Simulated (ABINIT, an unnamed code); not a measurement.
# CsPbCl3 (Pm-3m): changed settings of a GW run in ABINIT

What do changed inputs do to GW on CsPbCl3 (Pm-3m)?

Calculated with ABINIT 10.8.3; PBE and many-body steps on it, plane waves.

### Step 1. Starting point

Symmetry: Pm-3m, No. 221, cubic system. Conventional cell: a = 5.605 Å, b = 5.605 Å, c = 5.605 Å, α = 90.00°, β = 90.00°, γ = 90.00°. Nearest to Cs lie 12 Cl at 3.96 Å. Nearest to Pb lie 6 Cl at 2.80 Å. Nearest to Cl lie 2 Pb at 2.80 Å and 4 Cs at 3.96 Å. Farther neighbours and most contacts between anions are not listed.

The cell and positions come from the Crystallography Open Database and are kept as given unless a step says otherwise. Spin-orbit coupling is left out unless a step names it.

### Step 2. Screening, 2×2×2 mesh, 240 bands, screening to 141.5 eV

This step: ABINIT 10.8.3; RPA screening on PBE, plane waves, norm-conserving pseudopotentials.

The RPA dielectric matrix is built and inverted for each q.

run.abi

```
acell 3*1.0 Angstrom
rprim 
  5.605000000000 0.000000000000 0.000000000000
  0.000000000000 5.605000000000 0.000000000000
  0.000000000000 0.000000000000 5.605000000000
ntypat 3
znucl 55 82 17
natom 5
typat 1 2 3 3 3
xred 
  0.000000000000 0.000000000000 0.000000000000
  0.500000000000 0.500000000000 0.500000000000
  0.500000000000 0.500000000000 0.000000000000
  0.000000000000 0.500000000000 0.500000000000
  0.500000000000 0.000000000000 0.500000000000
pp_dirpath "pseudos"
pseudos "Cs.upf, Pb.upf, Cl.upf"
ecut 32
ngkpt 2 2 2
nshiftk 1
shiftk 0 0 0
kptopt 1
chksymbreak 0
istwfk *1
occopt 1
irdwfk 1
optdriver 3
nband 240
ecuteps 5.2
inclvkb 2
awtr 1
symchi 1
indata_prefix "in"
outdata_prefix "out"
tmpdata_prefix "tmp"
```

Run with:

```bash
$ OMP_NUM_THREADS=1 mpirun -n 4 abinit run.abi > log
```

What it wrote:

```text
.Version 10.8.3 of ABINIT. v10.8.2 released Aug 2026.

 Symmetries : space group Pm -3 m (#221); Bravais cP (primitive cubic)
[... echo of the input left out ...]
== DATASET  1 ==================================================================
-   mpi_nproc: 4, omp_nthreads: 1 (-1 if OMP is not activated)

--- !DatasetInfo
iteration_state: {dtset: 1, }
dimensions: {natom: 5, nkpt: 4, mband: 240, nsppol: 1, nspinor: 1, nspden: 1, mpw: 10280, }
cutoff_energies: {ecut:  32.0, pawecutdg:  -1.0, }
electrons: {nelect:   5.20000000E+01, charge:   0.00000000E+00, occopt:   1.00000000E+00, tsmear:   1.00000000E-02, }

 SCREENING: Calculation of the susceptibility and dielectric matrices

 Based on a program developped by R.W. Godby, V. Olevano, G. Onida, and L. Reining.
 Incorporated in ABINIT by V. Olevano, G.-M. Rignanese, and M. Torrent.
.Using double precision arithmetic ; gwpc =  8

[... cell and pseudopotentials left out ...]
--------------------------------------------------------------------------------

 ==== K-mesh for the wavefunctions ====
 Number of points in the irreducible wedge :     4
[... list of points left out ...]
 Together with 48 symmetry operations and time-reversal symmetry
 yields     8 points in the full Brillouin Zone.

 ==== Q-mesh for the screening function ====
 Number of points in the irreducible wedge :     4
[... list of points left out ...]
 Together with 48 symmetry operations and time-reversal symmetry
 yields     8 points in the full Brillouin Zone.

 setmesh: FFT mesh size selected  =    40x   40x   40
          total number of points  =        64000

 vcoul_init : cutoff-mode = AUXILIARY_FUNCTION
 q-points for optical limit:   1
     1)      0.000010    0.000020    0.000030

- screening: taking advantage of time-reversal symmetry
- Maximum band index for partially occupied states nbvw = 26
- Remaining bands to be divided among processors   nbcw = 214
- Number of bands treated by each node ~53

 Number of electrons calculated from density =   52.0000; Expected =   52.0000
 average of density, n =  0.043760
 r_s =    1.7604
 omega_plasma =   20.1788 [eV]

 calculating chi0 at frequencies [eV] :
  1    0.000000E+00    0.000000E+00
  2    0.000000E+00    2.017881E+01

--------------------------------------------------------------------------------
  q-point number  1        q = ( 0.000000, 0.000000, 0.000000) [r.l.u.]
--------------------------------------------------------------------------------
[... chi0 elements left out ...]
 For q-point:  0.000010 0.000020 0.000030
  dielectric constant =   7.2238
  dielectric constant without local fields =   8.2198

  Average fulfillment of the sum rule on Im[epsilon] for q-point    1 :     72.24  [%]
[... wings left out ...]
  q-point number  2        q = ( 0.500000, 0.000000, 0.000000) [r.l.u.]
--------------------------------------------------------------------------------
[... chi0 elements left out ...]
  Average fulfillment of the sum rule on Im[epsilon] for q-point    2 :     77.65  [%]

 [... 2 further q-points ...]
```

It took 3.2 min on 4 MPI ranks of Arm Neoverse N1, shared host; peak memory 2.3 GiB.

This step gave:

```yaml
eps_infinity_with_local_fields_on_this_mesh_along_the_program_s_q_direction: 7.224
the_same_without_local_fields: 8.220
plasma_frequency: 20.18 eV
plane_waves_in_the_screening_matrix: 691
```

Local fields lower ε∞ by 12 %. On a Γ-centred mesh this coarse the value itself is usually too large, while a short band sum pulls it down.

### Step 3. Base

The self-energy is evaluated for the states that the input lists, and the levels follow from it, in one-shot runs by the linearised quasiparticle equation.

This step: G0W0 on PBE, plane waves, norm-conserving pseudopotentials.

Edit run.abi of step 2 so:

```diff
@@ -26,8 +26,17 @@
 irdwfk 1
-optdriver 3
+optdriver 4
 nband 240
+gwcalctyp 0
+ecutsigx 32
+symsigma 1
+nkptgw 2
+kptgw 
+  0.5000000000 0.5000000000 0.5000000000
+  0.0000000000 0.0000000000 0.0000000000
+bdgw 
+  23 29
+  24 29
 ecuteps 5.2
-inclvkb 2
-awtr 1
-symchi 1
+irdscr 1
+ppmodel 1
 indata_prefix "in"
```

What it wrote:

```text
.Version 10.8.3 of ABINIT. v10.8.2 released Aug 2026.

 Symmetries : space group Pm -3 m (#221); Bravais cP (primitive cubic)
[... echo of the input left out ...]
== DATASET  1 ==================================================================
-   mpi_nproc: 4, omp_nthreads: 1 (-1 if OMP is not activated)

--- !DatasetInfo
iteration_state: {dtset: 1, }
dimensions: {natom: 5, nkpt: 4, mband: 240, nsppol: 1, nspinor: 1, nspden: 1, mpw: 10280, }
cutoff_energies: {ecut:  32.0, pawecutdg:  -1.0, }
electrons: {nelect:   5.20000000E+01, charge:   0.00000000E+00, occopt:   1.00000000E+00, tsmear:   1.00000000E-02, }

 SIGMA: Calculation of the GW corrections

 Based on a program developped by R.W. Godby, V. Olevano, G. Onida, and L. Reining.
 Incorporated in ABINIT by V. Olevano, G.-M. Rignanese, and M. Torrent.
.Using double precision arithmetic ; gwpc =  8

[... cell and pseudopotentials left out ...]
--------------------------------------------------------------------------------

 ==== K-mesh for the wavefunctions ====
 Number of points in the irreducible wedge :     4
[... list of points left out ...]
 Together with 48 symmetry operations and time-reversal symmetry
 yields     8 points in the full Brillouin Zone.

 ==== Q-mesh for screening function ====
 Number of points in the irreducible wedge :     4
[... list of points left out ...]
 Together with 48 symmetry operations and time-reversal symmetry
 yields     8 points in the full Brillouin Zone.

 vcoul_init : cutoff-mode = AUXILIARY_FUNCTION
 q-points for optical limit:   1
     1)      0.000010    0.000020    0.000030
 setmesh: FFT mesh size selected  =    54x   54x   54
          total number of points  =       157464

 Number of electrons calculated from density =   52.0000; Expected =   52.0000
 average of density, n =  0.043760
 r_s =    1.7604
 omega_plasma =   20.1788 [eV]

 === KS Band Gaps ===
  >>>> For spin  1
   Minimum direct gap =   1.9318 [eV], located at k-point      :   0.5000  0.5000  0.5000
   Fundamental gap    =   1.9318 [eV], Top of valence bands at :   0.5000  0.5000  0.5000
                                       Bottom of conduction at :   0.5000  0.5000  0.5000
 SIGMA fundamental parameters:
 PLASMON POLE MODEL  1
 number of plane-waves for SigmaX                10251
 number of plane-waves for SigmaC and W            691
 number of plane-waves for wavefunctions         10251
 number of bands                                   240
 number of independent spin polarizations            1
 number of spinorial components                      1
 number of k-points in IBZ                           4
 number of q-points in IBZ                           4
 number of symmetry operations                      48
 number of k-points in BZ                            8
 number of q-points in BZ                            8
 number of frequencies for dSigma/dE                 9
 frequency step for dSigma/dE [eV]                0.25
 number of omega for Sigma on real axis              0
 max omega for Sigma on real axis  [eV]           0.00
 zcut for avoiding poles [eV]                     0.10

 EPSILON^-1 parameters (SCR file):
 dimension of the eps^-1 matrix on file            691
 dimension of the eps^-1 matrix used               691
 number of plane-waves for wavefunctions         10251
 number of bands                                   240
 number of q-points in IBZ                           4
 number of frequencies                               2
 number of real frequencies                          1
 number of imag frequencies                          1

 matrix elements of self-energy operator (all in [eV])

 Perturbative Calculation

--- !SelfEnergy_ee
iteration_state: {dtset: 1, }
kpoint     : [   0.500,    0.500,    0.500, ]
spin       : 1
KS_gap     :    1.932
QP_gap     :    3.212
Delta_QP_KS:    1.280
data: !SigmaeeData |
     Band     E0 <VxcDFT>   SigX SigC(E0)      Z dSigC/dE  Sig(E)    E-E0       E
       23   0.573 -14.257 -18.504   2.908   0.772  -0.296 -15.290  -1.033  -0.460
       24   0.573 -14.257 -18.504   2.908   0.772  -0.296 -15.290  -1.033  -0.460
       25   0.573 -14.257 -18.504   2.908   0.772  -0.296 -15.290  -1.033  -0.460
       26   2.787 -15.725 -17.975   1.562   0.792  -0.263 -16.270  -0.545   2.243
       27   4.719 -10.379  -6.296  -3.188   0.821  -0.217  -9.644   0.736   5.455
       28   4.719 -10.379  -6.296  -3.188   0.821  -0.217  -9.644   0.736   5.455
[...]
--- !SelfEnergy_ee
iteration_state: {dtset: 1, }
kpoint     : [   0.000,    0.000,    0.000, ]
spin       : 1
KS_gap     :    5.879
QP_gap     :    7.175
Delta_QP_KS:    1.296
data: !SigmaeeData |
     Band     E0 <VxcDFT>   SigX SigC(E0)      Z dSigC/dE  Sig(E)    E-E0       E
[...]
27   6.131  -6.348  -2.686  -3.347   0.843  -0.187  -6.083   0.265   6.396
       28   7.070  -6.633  -2.878  -3.243   0.843  -0.186  -6.201   0.432   7.502
       29   7.070  -6.633  -2.878  -3.243   0.843  -0.186  -6.201   0.432   7.502

== END DATASET(S) ==============================================================
================================================================================

 -outvars: echo values of variables after computation  --------
           etotal      0.0000000000E+00
            nband         240
             nkpt           4
          spgroup         221
 [... the other variables as echoed above ...]

 Calculation completed.
```

It took 2.2 min on 4 MPI ranks; peak memory 2.2 GiB.

Numbers from this step:

- G0W0 gap on the points computed: 3.212 eV
- starting gap on the mesh: 1.932 eV
- k of the valence top: 0.5, 0.5, 0.5
- k of the conduction bottom: 0.5, 0.5, 0.5
- Z at the valence top: 0.792
- Z at the conduction bottom: 0.821
- least direct G0W0 gap on the computed points: 3.212 eV

The gap on the mesh goes from 1.93 eV to 3.21 eV, a correction of +1.28 eV.

### Step 4. Exchange cutoff

Edit run.abi of step 3 so:

```diff
@@ -29,3 +29,3 @@
 gwcalctyp 0
-ecutsigx 32
+ecutsigx 64
 symsigma 1
```

What it wrote:

```text
.Version 10.8.3 of ABINIT. v10.8.2 released Aug 2026.

 Symmetries : space group Pm -3 m (#221); Bravais cP (primitive cubic)
[... echo of the input left out ...]
== DATASET  1 ==================================================================
-   mpi_nproc: 4, omp_nthreads: 1 (-1 if OMP is not activated)

--- !DatasetInfo
iteration_state: {dtset: 1, }
dimensions: {natom: 5, nkpt: 4, mband: 240, nsppol: 1, nspinor: 1, nspden: 1, mpw: 10280, }
cutoff_energies: {ecut:  32.0, pawecutdg:  -1.0, }
electrons: {nelect:   5.20000000E+01, charge:   0.00000000E+00, occopt:   1.00000000E+00, tsmear:   1.00000000E-02, }

 SIGMA: Calculation of the GW corrections

 Based on a program developped by R.W. Godby, V. Olevano, G. Onida, and L. Reining.
 Incorporated in ABINIT by V. Olevano, G.-M. Rignanese, and M. Torrent.
.Using double precision arithmetic ; gwpc =  8

[... cell and pseudopotentials left out ...]
--------------------------------------------------------------------------------

 ==== K-mesh for the wavefunctions ====
 Number of points in the irreducible wedge :     4
[... list of points left out ...]
 Together with 48 symmetry operations and time-reversal symmetry
 yields     8 points in the full Brillouin Zone.

 ==== Q-mesh for screening function ====
 Number of points in the irreducible wedge :     4
[... list of points left out ...]
 Together with 48 symmetry operations and time-reversal symmetry
 yields     8 points in the full Brillouin Zone.

 vcoul_init : cutoff-mode = AUXILIARY_FUNCTION
 q-points for optical limit:   1
     1)      0.000010    0.000020    0.000030
 setmesh: FFT mesh size selected  =    72x   72x   72
          total number of points  =       373248

 Number of electrons calculated from density =   52.0000; Expected =   52.0000
[...]
number of omega for Sigma on real axis              0
 max omega for Sigma on real axis  [eV]           0.00
 zcut for avoiding poles [eV]                     0.10

 EPSILON^-1 parameters (SCR file):
 dimension of the eps^-1 matrix on file            691
 dimension of the eps^-1 matrix used               691
 number of plane-waves for wavefunctions         10251
 number of bands                                   240
 number of q-points in IBZ                           4
 number of frequencies                               2
 number of real frequencies                          1
 number of imag frequencies                          1

 matrix elements of self-energy operator (all in [eV])

 Perturbative Calculation

--- !SelfEnergy_ee
iteration_state: {dtset: 1, }
kpoint     : [   0.500,    0.500,    0.500, ]
spin       : 1
KS_gap     :    1.932
QP_gap     :    3.212
Delta_QP_KS:    1.280
data: !SigmaeeData |
     Band     E0 <VxcDFT>   SigX SigC(E0)      Z dSigC/dE  Sig(E)    E-E0       E
       23   0.573 -14.257 -18.504   2.908   0.772  -0.296 -15.290  -1.033  -0.460
       24   0.573 -14.257 -18.504   2.908   0.772  -0.296 -15.290  -1.033  -0.460
       25   0.573 -14.257 -18.504   2.908   0.772  -0.296 -15.290  -1.033  -0.460
[...]
--- !SelfEnergy_ee
iteration_state: {dtset: 1, }
kpoint     : [   0.000,    0.000,    0.000, ]
spin       : 1
KS_gap     :    5.879
QP_gap     :    7.175
Delta_QP_KS:    1.296
data: !SigmaeeData |
     Band     E0 <VxcDFT>   SigX SigC(E0)      Z dSigC/dE  Sig(E)    E-E0       E
[...]
28   7.070  -6.633  -2.878  -3.243   0.843  -0.186  -6.201   0.432   7.502
       29   7.070  -6.633  -2.878  -3.243   0.843  -0.186  -6.201   0.432   7.502

== END DATASET(S) ==============================================================
================================================================================

 -outvars: echo values of variables after computation  --------
           etotal      0.0000000000E+00
            nband         240
             nkpt           4
          spgroup         221
 [... the other variables as echoed above ...]

 Calculation completed.
```

Elapsed: 2.3 min, on 4 MPI ranks; peak memory 2.5 GiB; 9.1 min of CPU time.

This step gave:

* G0W0 gap on the points computed: 3.212 eV
* starting gap on the mesh: 1.932 eV
* k of the valence top: 0.5, 0.5, 0.5
* k of the conduction bottom: 0.5, 0.5, 0.5
* Z at the valence top: 0.792
* Z at the conduction bottom: 0.821
* least direct G0W0 gap on the computed points: 3.212 eV

(Part 1 of 2 ends here.)

[Paths, hosts, dates, memory and timing lines, banners, echoed tables and standing remarks are left out of the program output.]

[Logs are printed without paths, hosts, clocks, repeated set-up lines and the standing remarks that a program may print on its own settings, such as how far it seeks lower states.]

[Runs of the session that timed out or met a known fault of the program may be left out.]

[Hosts, paths, dates, database ids (printed as entryN), source tags and the programs' standing remarks are cut or masked in the printed files.]

[G0W0 gaps are taken among the corrected bands and points alone; a level outside them can change the order at an edge.]

[Where the unnamed code stands beside ABINIT at settings called matched, ABINIT's density can come from a denser mesh and the files from another edition; pairs whose starting gaps differed by over 0.03 eV were left out, so agreement reads better than it is.]
